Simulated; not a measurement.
# Magnetic state of SrCuO2 from several starts, part 2 of 2

Aim: find out whether SrCuO2 carries moments, and which collinear order costs least.

Plane-wave spin-polarised DFT; first run at PBEsol with U = 6 eV on Cu d; each input names its own settings.

So far, largest site moment (μB): step 4 (order 3, typed as antiferro q=(0,0,1/2) +−+−) 0.493; step 5 (start 4: antiferro q=(0,1/2,1/2) +−+−) 0.493; step 6 (order 5, typed as antiferro q=(0,1/2,0) +−+−) 0.409; step 7 (order 6, typed as antiferro q=(0,1/2,0) +−−+) 0.403.

## Step 8: Order 7, typed as antiferro q=(0,0,1/2) +−+−

The same order again, its shells started from the orbital state of the lowest run.

File input.yaml:

```yaml
crystal:
  lattice:
    - [1.7885, -8.171, 0.0]
    - [1.7885, 8.171, 0.0]
    - [0.0, 0.0, 7.8364]
  atoms:
    - { symbol: Sr, position: [0.68, 0.32, 0.125] }
    - { symbol: Sr, position: [0.68, 0.32, 0.625] }
    - { symbol: Sr, position: [0.32, 0.68, 0.375] }
    - { symbol: Sr, position: [0.32, 0.68, 0.875] }
    - { symbol: Cu, position: [0.938, 0.062, 0.125], spin: 1.0 }
    - { symbol: Cu, position: [0.938, 0.062, 0.625], spin: -1.0 }
    - { symbol: Cu, position: [0.062, 0.938, 0.375], spin: 1.0 }
    - { symbol: Cu, position: [0.062, 0.938, 0.875], spin: -1.0 }
    - { symbol: O, position: [0.058, 0.942, 0.125] }
    - { symbol: O, position: [0.058, 0.942, 0.625] }
    - { symbol: O, position: [0.942, 0.058, 0.375] }
    - { symbol: O, position: [0.942, 0.058, 0.875] }
    - { symbol: O, position: [0.819, 0.181, 0.125] }
    - { symbol: O, position: [0.819, 0.181, 0.625] }
    - { symbol: O, position: [0.181, 0.819, 0.375] }
    - { symbol: O, position: [0.181, 0.819, 0.875] }
magnetization:
  spin_polarized: true
kpoints:
  mp_grid: { grid: [6, 6, 3] }
hamiltonian:
  xc: pbesol
  hubbard:
    occupation_matrices:
      a2_more:
        matrix:
          - [0.9755, 0.0, 0.0, -0.0034, 0.0]
          - [0.0, 0.998, 0.0, 0.0, 0.0]
          - [0.0, 0.0, 0.9974, 0.0, 0.0]
          - [-0.0034, 0.0, 0.0, 0.9771, 0.0]
          - [0.0, 0.0, 0.0, 0.0, 0.9977]
      a2_less:
        matrix:
          - [0.641, 0.0, -0.0002, -0.198, 0.0]
          - [0.0, 0.998, 0.0, 0.0, 0.0]
          - [-0.0002, 0.0, 0.9975, -0.0001, 0.0]
          - [-0.198, 0.0, -0.0001, 0.8598, 0.0]
          - [0.0, 0.0, 0.0, 0.0, 0.9977]
      a3_more:
        matrix:
          - [0.9755, 0.0, 0.0, -0.0034, 0.0]
          - [0.0, 0.998, 0.0, 0.0, 0.0]
          - [0.0, 0.0, 0.9974, 0.0, 0.0]
          - [-0.0034, 0.0, 0.0, 0.9771, 0.0]
          - [0.0, 0.0, 0.0, 0.0, 0.9977]
      a3_less:
        matrix:
          - [0.641, 0.0, -0.0002, -0.198, 0.0]
          - [0.0, 0.998, 0.0, 0.0, 0.0]
          - [-0.0002, 0.0, 0.9975, -0.0001, 0.0]
          - [-0.198, 0.0, -0.0001, 0.8598, 0.0]
          - [0.0, 0.0, 0.0, 0.0, 0.9977]
    sites:
      - { site: 4, l: d, u_eff: 6.0, starting_ns: [{ spin: up, occupation_matrix: a2_more }, { spin: down, occupation_matrix: a2_less }] }
      - { site: 5, l: d, u_eff: 6.0, starting_ns: [{ spin: up, occupation_matrix: a2_less }, { spin: down, occupation_matrix: a2_more }] }
      - { site: 6, l: d, u_eff: 6.0, starting_ns: [{ spin: up, occupation_matrix: a3_more }, { spin: down, occupation_matrix: a3_less }] }
      - { site: 7, l: d, u_eff: 6.0, starting_ns: [{ spin: up, occupation_matrix: a3_less }, { spin: down, occupation_matrix: a3_more }] }
    projectors: ortho-atomic
scf:
  occupations: { method: fermi_dirac, width: 0.1 }
  lower_state_search: "off"
checkpoint:
  write: ground.run
  compress: false
  write_wavefunctions: false
  write_every: 100000
```

Run with:

```sh
$ dft run input.yaml --threads 4 --pin off --max-ram 15360MiB --backend cpu --events-out ev --progress --plain --runs-dir out
```

It took 28 s on 4 threads of Arm Neoverse V2, shared host; peak memory 1.6 GiB; 1.8 min of CPU time.

The run ends antiferromagnetic, with moments up to 0.493 μB, 30.1 meV an atom below the first run in free energy.

It ends on the same state as the earlier run of this order.

## Step 9: Run 8 (antiferro +−)

The same order again, its shells started from the orbital state of the lowest run.

File input.yaml:

```yaml
crystal:
  lattice:
    - [1.7885, -8.171, 0.0]
    - [1.7885, 8.171, 0.0]
    - [0.0, 0.0, 3.9182]
  atoms:
    - { symbol: Sr, position: [0.68, 0.32, 0.25] }
    - { symbol: Sr, position: [0.32, 0.68, 0.75] }
    - { symbol: Cu, position: [0.938, 0.062, 0.25], spin: 1.0 }
    - { symbol: Cu, position: [0.062, 0.938, 0.75], spin: -1.0 }
    - { symbol: O, position: [0.058, 0.942, 0.25] }
    - { symbol: O, position: [0.942, 0.058, 0.75] }
    - { symbol: O, position: [0.819, 0.181, 0.25] }
    - { symbol: O, position: [0.181, 0.819, 0.75] }
magnetization:
  spin_polarized: true
kpoints:
  mp_grid: { grid: [6, 6, 6] }
hamiltonian:
  xc: pbesol
  hubbard:
    occupation_matrices:
      a2_more:
        matrix:
          - [0.9755, 0.0, 0.0, -0.0034, 0.0]
          - [0.0, 0.998, 0.0, 0.0, 0.0]
          - [0.0, 0.0, 0.9974, 0.0, 0.0]
          - [-0.0034, 0.0, 0.0, 0.9771, 0.0]
          - [0.0, 0.0, 0.0, 0.0, 0.9977]
      a2_less:
        matrix:
          - [0.641, 0.0, -0.0002, -0.198, 0.0]
          - [0.0, 0.998, 0.0, 0.0, 0.0]
          - [-0.0002, 0.0, 0.9975, -0.0001, 0.0]
          - [-0.198, 0.0, -0.0001, 0.8598, 0.0]
          - [0.0, 0.0, 0.0, 0.0, 0.9977]
      a3_more:
        matrix:
          - [0.9755, 0.0, 0.0, -0.0034, 0.0]
          - [0.0, 0.998, 0.0, 0.0, 0.0]
          - [0.0, 0.0, 0.9974, 0.0, 0.0]
          - [-0.0034, 0.0, 0.0, 0.9771, 0.0]
          - [0.0, 0.0, 0.0, 0.0, 0.9977]
      a3_less:
        matrix:
          - [0.641, 0.0, -0.0002, -0.198, 0.0]
          - [0.0, 0.998, 0.0, 0.0, 0.0]
          - [-0.0002, 0.0, 0.9975, -0.0001, 0.0]
          - [-0.198, 0.0, -0.0001, 0.8598, 0.0]
          - [0.0, 0.0, 0.0, 0.0, 0.9977]
    sites:
      - { site: 2, l: d, u_eff: 6.0, starting_ns: [{ spin: up, occupation_matrix: a2_more }, { spin: down, occupation_matrix: a2_less }] }
      - { site: 3, l: d, u_eff: 6.0, starting_ns: [{ spin: up, occupation_matrix: a3_less }, { spin: down, occupation_matrix: a3_more }] }
    projectors: ortho-atomic
scf:
  occupations: { method: fermi_dirac, width: 0.1 }
  lower_state_search: "off"
checkpoint:
  write: ground.run
  compress: false
  write_wavefunctions: false
  write_every: 100000
```

Run time: 40 s. Hardware: 4 threads; peak memory 0.89 GiB; 2.7 min of CPU time.

The run ends antiferromagnetic, with moments up to 0.410 μB, 8.09 meV an atom above the first run in free energy.

It lies 8.09 meV an atom above the earlier run of this order.

## Step 10: Start 9: ferro ++

An open shell under U can end in several orbital states, so this order is run again from the occupation matrices of the lowest run so far.

input.yaml, as its differences from that of step 9:

```diff
@@ -9,3 +9,3 @@
     - { symbol: Cu, position: [0.938, 0.062, 0.25], spin: 1.0 }
-    - { symbol: Cu, position: [0.062, 0.938, 0.75], spin: -1.0 }
+    - { symbol: Cu, position: [0.062, 0.938, 0.75], spin: 1.0 }
     - { symbol: O, position: [0.058, 0.942, 0.25] }
@@ -52,3 +52,3 @@
       - { site: 2, l: d, u_eff: 6.0, starting_ns: [{ spin: up, occupation_matrix: a2_more }, { spin: down, occupation_matrix: a2_less }] }
-      - { site: 3, l: d, u_eff: 6.0, starting_ns: [{ spin: up, occupation_matrix: a3_less }, { spin: down, occupation_matrix: a3_more }] }
+      - { site: 3, l: d, u_eff: 6.0, starting_ns: [{ spin: up, occupation_matrix: a3_more }, { spin: down, occupation_matrix: a3_less }] }
     projectors: ortho-atomic
```

The job ended after 18 s (4 threads; peak memory 0.9 GiB; 71 s of CPU time).

The run ends ferromagnetic, with moments up to 0.404 μB, 6.93 meV an atom above the first run in free energy.

It lies 6.93 meV an atom above the earlier run of this order.

## Step 11: Energies of the orders

Lowest of the starts tried; no proof of the ground state; «order kept» is no where a typed moment turned over or fell under 0.15 μB. Ranking, by row:

```csv
typed order,final state,order kept,energy over the lowest (meV an atom),energy (meV a magnetic atom),largest moment (μB),net moment (μB a cell),atoms
"antiferro q=(0,1/2,1/2) +-+-",antiferromagnetic,yes,0,0,0.493,0,16
"antiferro q=(0,0,1/2) +-+-",antiferromagnetic,yes,0.028,0.114,0.493,0,16
antiferro +-,non-magnetic,no,30.09,120.3,0,0,8
ferro ++,non-magnetic,no,30.09,120.3,0,0,8
"antiferro q=(0,1/2,0) +--+",antiferromagnetic,yes,36.97,147.9,0.403,0,16
"antiferro q=(0,1/2,0) +-+-",antiferromagnetic,yes,38.21,152.8,0.409,0,16
```

## Step 12: Summary of results

* lowest state found: antiferromagnetic (typed antiferro q=(0,1/2,1/2) +−+−)
* largest site moment in that state: 0.493 μB
* net moment a cell in that state: 0 μB
* next state: antiferromagnetic, 0.114 meV a magnetic atom higher

Of the runs that finished, the antiferromagnetic state from the start «antiferro q=(0,1/2,1/2) +−+−» lies lowest, with moments up to 0.493 μB, 0.11 meV a magnetic atom below the next, another antiferromagnetic state. The two lowest states lie so close that the mesh, the functional or spin–orbit coupling could swap them. 2 of 6 starts lost or turned typed moments, so their energies belong to the state reached, not the one typed.

To bear in mind: Only free energies at a smearing of 0.1 eV are compared; with states at the Fermi level the differences shift at zero width. Only 5 distinct collinear end states were compared; further patterns, canted and longer-period orders are not in the ranking. The cell is a database entry; whether it is the phase that this substance takes at low temperature was not checked, so the results belong to this structure alone. The program's own search for lower states was off in the run that this rests on.

[Logs and program files are shortened in this print: banners, set-up blocks, solver, clock and traceback lines can be left out without a mark of their own.]

[Logs are printed without paths, hosts, clocks, repeated set-up lines and the standing remarks that a program may print on its own settings, such as how far it seeks lower states.]

[Hosts, paths, dates, database ids (printed as entryN), source tags and the programs' standing remarks are cut or masked in the printed files.]

[Where a cell is said to come from a database of computed structures, the database is the Materials Project.]
